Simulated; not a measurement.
## CaC2 (C2/m): the host for defect calculations

Aim: the runs on the perfect crystal CaC2 (C2/m) that a defect calculation needs first.

Main program and level: unnamed code; plane-wave PAW DFT, LDA; relaxation of the host's cell and atoms, in the first sound run; inputs show where later runs differ.

### 1. The structure

The structure is monoclinic, space group C2/m (No. 12). The conventional cell has a = 7.158 Å, b = 3.831 Å, c = 7.416 Å, α = 90.00°, β = 106.97°, γ = 90.00°. Ca has 9 C at 2.57 to 2.92 Å nearest. C has 1 C at 1.25 Å and 4 Ca at 2.61 to 2.77 Å nearest. Nearest to C lie 1 C at 1.25 Å and 5 Ca at 2.57 to 2.92 Å. Farther neighbours are not listed.

### 2. Host cell relaxation

Cell and atoms are relaxed together, until forces and stress fall under their thresholds.

The input, cell/input.yaml:

```yaml
crystal:
  lattice:
    - [3.5788989, -1.9152936, 0.0]
    - [3.5788989, 1.9152936, 0.0]
    - [-2.1642493, 0.0, 7.0929297]
  atoms:
    - { symbol: Ca, position: [0.79740933, 0.79740933, 0.75351035] }
    - { symbol: Ca, position: [0.20259067, 0.20259067, 0.24648965] }
    - { symbol: C, position: [0.07922243, 0.07922243, 0.56430753] }
    - { symbol: C, position: [0.92077757, 0.92077757, 0.43569247] }
    - { symbol: C, position: [0.45185789, 0.45185789, 0.05825021] }
    - { symbol: C, position: [0.54814211, 0.54814211, 0.94174979] }
basis:
  ecutwfc: 420
  xc_grid: 2
hamiltonian:
  xc: lda
kpoints:
  mp_grid: { grid: [8, 8, 4] }
scf:
  occupations: { method: fixed }
  max_iter: 100
relax:
  f_tol: 0.005
  max_steps: 60
  cell: {}
output:
  forces: true
  stress: true
checkpoint:
  write: "../cell.run"
  compress: false
  write_wavefunctions: false
  write_every: 100000
```

On the command line:

```sh
> dft run input.yaml --threads 4 --pin off --max-ram 7536MiB --backend cpu --events-out ev --progress --plain --runs-dir out
```

Numbers of over 12 decimals in the logs are rounded to 6 here.

The program printed:

```text
[... repeated set-up lines and file paths are left out, and long positions are rounded to six places ...]
Engine: dft, x86_64-unknown-linux-gnu
Pseudopotentials: kind: paw
Pseudopotential: Ca, paw, valence charge 10, recommended cutoff 420 eV (normal), Ca.paw
Pseudopotential: C, paw, valence charge 4, recommended cutoff 420 eV (normal), C.paw
Functional definition: SPW92
  exchange = slater_x
  correlation = pw_c
Crystal: 6 atoms, lattice volume = 97.239 Å³
Basis set: ecut = 420 eV, 1909 PW (Γ), exchange–correlation on 60×60×100 points (8 copies of the dense FFT grid, shifted against one another)
Bands: 24, of which v1, the nominal top of the filled ones, is band 18 counted from 1 (17 counted from 0)
Symmetry: 4 space group operations
Space group: C2/m (ITA 12), of the structure as read, at distance tolerance 4.6e-5 Å
k-points: 78 of 256
Non-local potential: Ca, projectors of the file, l = 0: 3, l = 1: 2, l = 2: 2
Non-local potential: C, projectors of the file, l = 0: 2, l = 1: 2, l = 2: 1
PAW form: soft (Blöchl's): semilocal exchange-correlation on the pseudo side does not see the compensation charge
PAW frozen core: Ca, regenerated for the run's functional, and the local potential with it (the file was generated under x = pbe(κ = 0.804, μ = 0.219515), c = pbe(β = 0.066725))
PAW frozen core: C, regenerated for the run's functional, and the local potential with it (the file was generated under x = pbe(κ = 0.804, μ = 0.219515), c = pbe(β = 0.066725))
PAW one-centre angular grid: Ca, 110 points (default); XC on 64 Gauss nodes
PAW one-centre angular grid: C, 110 points (default); XC on 64 Gauss nodes
Initial density: superposition of atomic densities (neutral atoms: chi_scale 0, normalization atom), corrected by the library's trained network
Initial wavefunctions: pseudopotential atomic-orbital guess
Functional: x = slater, c = lda
SCF iter   1: F=—  HF=-4516.615296 eV  |F-HF|=—  |Δ(HF+E_count)|=         —  Δρ=7.11e-3  dr2=5.27e-2  ethr=1.77e-3  ⟨swp⟩=4.2  Hψ=7663  notcnv=0  defer=255
preconditioner: auto → Resta (q_TF=auto, 2.312 Å⁻¹)  ε∞=3.1  [insulator: Δε(μ)=2.031 eV  Ē_g=14.667 eV  n_scr=24 (ndim 8)  ℏωp=21.3 eV  f_vac=0.000  ε∞_Penn≈3.1]
SCF iter   2: F=—  HF=-4516.599623 eV  |F-HF|=—  |Δ(HF+E_count)|=   1.57e-2  Δρ=3.41e-3  dr2=9.05e-3  ethr=1.46e-4  ⟨swp⟩=2.1  Hψ=3097  notcnv=0  defer=307
SCF iter   3: F=—  HF=-4516.596830 eV  |F-HF|=—  |Δ(HF+E_count)|=   2.79e-3  Δρ=7.29e-4  dr2=3.92e-4  ethr=2.51e-5  ⟨swp⟩=2.0  Hψ=2527  notcnv=0  defer=234
automatic band count: iteration 3 solves 23 bands in place of 24: the levels show a gap, and the empty bands left out lie too high to hold charge; the band table lists the bands solved (type scf.n_extra_bands for more)
SCF iter   4: F=—  HF=-4516.596788 eV  |F-HF|=—  |Δ(HF+E_count)|=   4.25e-5  Δρ=1.02e-4  dr2=1.10e-5  ethr=1.09e-6  ⟨swp⟩=2.2  Hψ=2611  notcnv=0  defer=233
SCF iter   5: F=—  HF=-4516.596792 eV  |F-HF|=—  |Δ(HF+E_count)|=   3.77e-6  Δρ=2.82e-5  dr2=1.08e-6  ethr=3.05e-8  ⟨swp⟩=2.2  Hψ=2404  notcnv=0  defer=81
SCF iter   6: F=—  HF=-4516.596792 eV  |F-HF|=—  |Δ(HF+E_count)|=   6.36e-8  Δρ=1.20e-5  dr2=2.00e-7  ethr=3.00e-9  ⟨swp⟩=2.0  Hψ=2427  notcnv=0  defer=81
SCF iter   7: F=-4516.596792 eV  HF=-4516.596792 eV  |F-HF|=1.02e-9  |Δ(HF+E_count)|=   3.41e-8  Δρ=1.87e-6  dr2=2.82e-9  ethr=2.78e-10  ⟨swp⟩=5.0  Hψ=6027  notcnv=0
SCF 1 converged in 7 iterations: F = -4516.596792 eV  dr2 = 2.82e-9
  greatest PAW one-centre occupation: 0.996 electrons in one spin orbital (limit 2), on the Ca atom at site 1 (counted from 0), in its partial waves of l = 0
relax step   1: F+E_penalty+E_count = -4516.59679160 eV  Δ(F+E_penalty+E_count) = +0.000e0 eV  max|allowed force component| = 8.541e-2 eV/Å  Δτ_max = 0.0000 Å  P = -4.341 GPa  Ω = 97.239 Å³  (7 SCF iters, dr2 threshold 1.00e-7 eV, accepted)
[... the SCF cycles and remarks between the steps are left out from here to the last step ...]
relax step   2: F+E_penalty+E_count = -4516.63982889 eV  Δ(F+E_penalty+E_count) = -4.304e-2 eV  max|allowed force component| = 1.945e-1 eV/Å  Δτ_max = 0.0396 Å  P = +4.663 GPa  Ω = 84.706 Å³  energy of the carried Pulay correction = +2.210e-2 eV  (6 SCF iters, dr2 threshold 6.00e-7 eV, accepted)
relax step   3: F+E_penalty+E_count = -4516.70895653 eV  Δ(F+E_penalty+E_count) = -6.913e-2 eV  max|allowed force component| = 3.927e-2 eV/Å  Δτ_max = 0.0197 Å  P = -0.495 GPa  Ω = 90.840 Å³  energy of the carried Pulay correction = +1.092e-2 eV  (6 SCF iters, dr2 threshold 6.00e-7 eV, accepted)
relax step   4: F+E_penalty+E_count = -4516.68975688 eV  Δ(F+E_penalty+E_count) = +1.920e-2 eV  max|allowed force component| = 1.163e0 eV/Å  Δτ_max = 0.0322 Å  P = +1.297 GPa  Ω = 90.695 Å³  energy of the carried Pulay correction = +1.117e-2 eV  (5 SCF iters, dr2 threshold 6.00e-7 eV, rejected (line search))
relax step   5: F+E_penalty+E_count = -4516.71105612 eV  Δ(F+E_penalty+E_count) = -2.100e-3 eV  max|allowed force component| = 2.119e-2 eV/Å  Δτ_max = 0.0054 Å  P = -0.014 GPa  Ω = 90.294 Å³  energy of the carried Pulay correction = +1.188e-2 eV  (8 SCF iters, accepted)
relax step   6: F+E_penalty+E_count = -4516.71115661 eV  Δ(F+E_penalty+E_count) = -1.005e-4 eV  max|allowed force component| = 2.624e-2 eV/Å  Δτ_max = 0.0020 Å  P = -0.009 GPa  Ω = 90.297 Å³  energy of the carried Pulay correction = +1.188e-2 eV  (5 SCF iters, dr2 threshold 2.81e-8 eV, accepted)
relax step   7: F+E_penalty+E_count = -4516.70927696 eV  Δ(F+E_penalty+E_count) = +1.880e-3 eV  max|allowed force component| = 3.139e-1 eV/Å  Δτ_max = 0.0111 Å  P = -0.484 GPa  Ω = 90.311 Å³  energy of the carried Pulay correction = +1.185e-2 eV  (5 SCF iters, dr2 threshold 4.30e-8 eV, rejected (line search))
relax step   8: F+E_penalty+E_count = -4516.71138095 eV  Δ(F+E_penalty+E_count) = -2.243e-4 eV  max|allowed force component| = 9.835e-4 eV/Å  Δτ_max = 0.0027 Å  P = -0.001 GPa  Ω = 90.230 Å³  energy of the carried Pulay correction = +1.200e-2 eV  (7 SCF iters, accepted)
relax step   9: F+E_penalty+E_count = -4516.70270004 eV  Δ(F+E_penalty+E_count) = +8.681e-3 eV  max|allowed force component| = 3.674e-3 eV/Å  Δτ_max = 0.0000 Å  P = -0.140 GPa  Ω = 90.230 Å³  stress off target by 1.55e-1 GPa  SCF on the basis re-selected at this cell (its energy is not comparable with the rows above)  (5 SCF iters)
relax step  10: F+E_penalty+E_count = -4516.70313940 eV  Δ(F+E_penalty+E_count) = -4.394e-4 eV  max|allowed force component| = 7.437e-4 eV/Å  Δτ_max = 0.0013 Å  P = -0.004 GPa  Ω = 90.037 Å³  energy of the carried Pulay correction = +3.449e-4 eV  (4 SCF iters, dr2 threshold 6.03e-8 eV, accepted)
iter 1 solved again at ethr=2.65e-7 eV; its pass at ethr=3.10e-3 eV (dr2=9.54e-5 eV) is discarded
SCF iter   1: F=—  HF=-4516.702783 eV  |F-HF|=—  |Δ(HF+E_count)|=         —  Δρ=1.09e-5  dr2=3.92e-8  ethr=2.65e-7  ⟨swp⟩=3.1  Hψ=12351  notcnv=0  defer=312
eigensolver tolerance schedule: the retry pair's looser diagonalisation over-reported the residual by 2431.84 of it (diagonalisation noise at 0.26 of the residual, at the tolerance the schedule requests for it); [...]
SCF iter   2: F=—  HF=-4516.702783 eV  |F-HF|=—  |Δ(HF+E_count)|=   3.14e-7  Δρ=5.81e-6  dr2=1.33e-8  ethr=1.09e-10  ⟨swp⟩=2.9  Hψ=3630  notcnv=0  defer=272
SCF iter   3: F=—  HF=-4516.702783 eV  |F-HF|=—  |Δ(HF+E_count)|=   2.52e-9  Δρ=8.73e-7  dr2=7.69e-10  ethr=3.69e-11  ⟨swp⟩=2.1  Hψ=2518  notcnv=0  defer=273
SCF iter   4: F=-4516.702783 eV  HF=-4516.702783 eV  |F-HF|=1.27e-11  |Δ(HF+E_count)|=  1.27e-11  Δρ=2.59e-7  dr2=5.71e-11  ethr=1.00e-12  ⟨swp⟩=3.0  Hψ=7261  notcnv=0
SCF 11 converged in 4 iterations: F = -4516.702783 eV  dr2 = 5.71e-11
relax step  11: F+E_penalty+E_count = -4516.70278302 eV  Δ(F+E_penalty+E_count) = +3.564e-4 eV  max|allowed force component| = 8.338e-4 eV/Å  Δτ_max = 0.0000 Å  P = -0.007 GPa  Ω = 90.037 Å³  stress off target by 1.08e-2 GPa  SCF on the basis re-selected at this cell (its energy is not comparable with the rows above)  (4 SCF iters)
basis re-selected at this cell: Δ(F+E_penalty+E_count) = +3.564e-4 eV, ΔP = -0.003 GPa vs the last step (what re-selecting the basis moved, of the pressure what is left beyond the Pulay correction that the steps carried, after the strain that the cell walked [...]
SCF converged after 4 iterations
Free energy (F): -4516.702783 eV
Harris-Foulkes:  -4516.702783 eV  (|F-HF|=1.27e-11)
Internal energy: -4516.702783 eV  (E = F + TS)
E sigma→0 (E₀):  -4516.702783 eV
Fermi energy:    4.678233 eV
--- Per-component energies (eV) ---
  E_band       = -286.017594
  E_kinetic    = 904.955999
  E_local      = -1875.129217  (includes V_loc(G=0)·N_el)
  E_nonlocal   = 250.931692
  E_hartree    = 583.645606
  E_xc         = -458.902052
  E_vxc        = -574.088500  (∫ρ·V_xc dr)
  E_paw        = -1998.076806  (= ΣΔE_a)
  E_vpaw       = -159.978779  (= ΣTr[D̂ρ^β])
  E_aug_tail   = 0.000023  (compensation charges beyond the density's cutoff)
  E_ewald      = -1924.945689
  E_core_change = 0.817662  (= ΣΔE_core)
  E_smearing   = -0.000000  (= −TS)
  E_closure    = 0.000000  (closes the sum)
  Σ components = -4516.702783   (vs F -4516.702783, Δ=0.00e0)
--- Forces (eV/Å), atoms counted from 1 ---
  atom   1  Ca     0.00026251    -0.00000000     0.00017116
  atom   2  Ca    -0.00026251     0.00000000    -0.00017116
  atom   3  C      0.00027994    -0.00000000     0.00006000
  atom   4  C     -0.00027994     0.00000000    -0.00006000
  atom   5  C     -0.00083381     0.00000000     0.00057948
  atom   6  C      0.00083381    -0.00000000    -0.00057948
  max |Σ_I F_I| component: 1.08e-19 eV/Å
--- Stress (GPa, compression-positive) ---
       -0.010750       0.000000      -0.000705
        0.000000      -0.003905      -0.000000
       -0.000705      -0.000000      -0.005017
  P = ⅓ Tr σ = -0.0066 GPa (-0.066 kbar)
--- Relaxed structure (9 steps of the walk, 7 accepted, 2 SCFs on fresh bases) ---
  F+E_penalty+E_count = -4516.70278302 eV   max|allowed force component| = 8.338e-4 eV/Å   (the final SCF, on the basis selected at the relaxed cell)
  cell:  # Å, volume = 90.0370 Å³
    - [3.479560, -1.859225, -0.00120505]
    - [3.479560, 1.859225, -0.00120505]
    - [-2.106565, 0, 6.959536]
  atoms:
    - { symbol: Ca, position: [0.801576, 0.801576, 0.753375] }
    - { symbol: Ca, position: [0.198424, 0.198424, 0.246625] }
    - { symbol: C, position: [0.080821, 0.080821, 0.565889] }
    - { symbol: C, position: [0.919179, 0.919179, 0.434111] }
    - { symbol: C, position: [0.450654, 0.450654, 0.059426] }
    - { symbol: C, position: [0.549346, 0.549346, 0.940574] }
```

Elapsed: 13 s, on 4 threads of Intel Xeon Platinum 8488C (Sapphire Rapids), shared host; peak memory 0.54 GiB; 48 s of CPU time.

The steps of the relaxation:

| step | energy less that of the first step (eV) | largest force component (eV/Å) | pressure (GPa) | volume (Å³) |
| --- | --- | --- | --- | --- |
| 1 | 0.0000 | 0.0854 | -4.34 | 97.24 |
| 2 | -0.0430 | 0.1945 | 4.66 | 84.71 |
| 3 | -0.1122 | 0.0393 | -0.49 | 90.84 |
| 4 | -0.0930 | 1.1625 | 1.30 | 90.69 |
| 5 | -0.1143 | 0.0212 | -0.01 | 90.29 |
| 6 | -0.1144 | 0.0262 | -0.01 | 90.30 |
| 7 | -0.1125 | 0.3139 | -0.48 | 90.31 |
| 8 | -0.1146 | 0.0010 | 0.00 | 90.23 |
| 9 | -0.1059 | 0.0037 | -0.14 | 90.23 |
| 10 | -0.1063 | 0.0007 | 0.00 | 90.04 |
| 11* | -0.1060 | 0.0008 | -0.01 | 90.04 |

Relaxation steps marked * repeat the geometry before them on a plane-wave basis chosen anew for their cell, so energy and pressure can jump there. The log counts 2 steps on a newly chosen plane-wave basis, not all of them marked here; energy and pressure can jump at such steps. Relaxation steps 4, 7 were tried and not accepted.

The run keeps the 4 symmetry operations that it works with, so distortions that break them were not tested.

| cell as run | before | after | change |
| --- | --- | --- | --- |
| a (Å) | 4.059 | 3.945 | -2.8 % |
| b (Å) | 4.059 | 3.945 | -2.8 % |
| c (Å) | 7.416 | 7.271 | -1.9 % |
| α (°) | 104.91 | 104.82 | -0.1 % |
| β (°) | 104.91 | 104.82 | -0.1 % |
| γ (°) | 56.31 | 56.23 | -0.1 % |
| volume (Å³/atom) | 16.21 | 15.01 | -7.4 % |

The atoms that moved most (Å, as changes of fractional coordinates times the final cell):

| atom | dx | dy | dz | length |
| --- | --- | --- | --- | --- |
| Ca1 | 0.029 | 0.000 | -0.001 | 0.029 |
| Ca2 | -0.029 | 0.000 | 0.001 | 0.029 |
| C6 | 0.011 | 0.000 | -0.008 | 0.014 |
| C5 | -0.011 | 0.000 | 0.008 | 0.014 |
| C4 | -0.008 | 0.000 | -0.011 | 0.013 |
| C3 | 0.008 | 0.000 | 0.011 | 0.013 |

Final coordinates:

```xyz
6
Lattice="3.4796 -1.8592 -0.0012 3.4796 1.8592 -0.0012 -2.1066 0.0000 6.9595" Properties=species:S:1:pos:R:3 pbc="T T T"
Ca    3.9912    0.0000    5.2412
Ca    0.8613    0.0000    1.7159
C    -0.6296    0.0000    3.9381
C     5.4822    0.0000    3.0190
C     3.0110    0.0000    0.4125
C     1.8416    0.0000    6.5446
```

Numbers from this step:

* pressure: -0.006557 GPa

The relaxation ends with a largest force component of 8.3e-4 eV/Å and a pressure of -0.01 GPa.

### 3. Primitive cell on a dense mesh

A dense mesh gives the host's converged energy, against which the supercell's sampling is tested.

This step: plane-wave PAW DFT, LDA; single point of the host's primitive cell on a dense mesh.

The input, dense/input.yaml:

```yaml
crystal:
  lattice:
    - [3.4795604035, -1.8592250698, -0.0012050474]
    - [3.4795604035, 1.8592250698, -0.0012050474]
    - [-2.1065650902, 0.0, 6.9595357443]
  atoms:
    - { symbol: Ca, position: [0.8015757265, 0.8015757265, 0.753374927] }
    - { symbol: Ca, position: [0.1984242735, 0.1984242735, 0.246625073] }
    - { symbol: C, position: [0.0808213466, 0.0808213466, 0.5658888134] }
    - { symbol: C, position: [0.9191786534, 0.9191786534, 0.4341111866] }
    - { symbol: C, position: [0.4506536112, 0.4506536112, 0.0594256855] }
    - { symbol: C, position: [0.5493463888, 0.5493463888, 0.9405743145] }
basis:
  ecutwfc: 420
  xc_grid: 2
hamiltonian:
  xc: lda
kpoints:
  mp_grid: { grid: [8, 8, 4] }
scf:
  occupations: { method: fermi_dirac, width: 0.01 }
  max_iter: 80
```

The program printed:

```text
[...]
Crystal: 6 atoms, lattice volume = 90.037 Å³
Basis set: ecut = 420 eV, 1771 PW (Γ), exchange–correlation on 54×54×100 points (8 copies of the dense FFT grid, shifted against one another)
Bands: 24, of which v1, the nominal top of the filled ones, is band 18 counted from 1 (17 counted from 0)
Symmetry: 4 space group operations
[...]
k-points: 78 of 256
[...]
SCF iter   1: F=—  HF=-4516.719439 eV  |F-HF|=—  |Δ(HF+E_count)|=         —  Δρ=7.24e-3  dr2=4.68e-2  ethr=1.77e-3  ⟨swp⟩=9.1  Hψ=11018  notcnv=0
[...]
SCF iter   6: F=-4516.702783 eV  HF=-4516.702783 eV  |F-HF|=2.73e-8  |Δ(HF+E_count)|=   4.90e-8  Δρ=8.08e-6  dr2=6.69e-8  ethr=2.78e-10  ⟨swp⟩=3.0  Hψ=4188  notcnv=0
SCF 1 converged in 6 iterations: F = -4516.702783 eV  dr2 = 6.69e-8
[...]
SCF converged after 6 iterations
Free energy (F): -4516.702783 eV
[...]
Internal energy: -4516.702783 eV  (E = F + TS)
E sigma→0 (E₀):  -4516.702783 eV
Fermi energy:    5.652332 eV
[...]
```

Run time: 1.2 s. Hardware: 4 threads; peak memory 0.48 GiB.

Reading the cycles: dr2 is the Hartree energy of the density residual (eV), the measure of convergence; HF is the Harris–Foulkes estimate of the energy, which meets the free energy F at convergence.

[end of part 1 of 3]

[Logs are printed without paths, hosts, clocks, repeated set-up lines and the standing remarks that a program may print on its own settings, such as how far it seeks lower states.]

[Hosts, paths, dates, database ids (printed as entryN), source tags and the programs' standing remarks are cut or masked in the printed files.]

[Runs of the host that timed out are not shown.]

[For some hosts the program warned that the k-mesh of the response run may be too coarse for force constants and the static dielectric constant; such warnings are not always shown.]
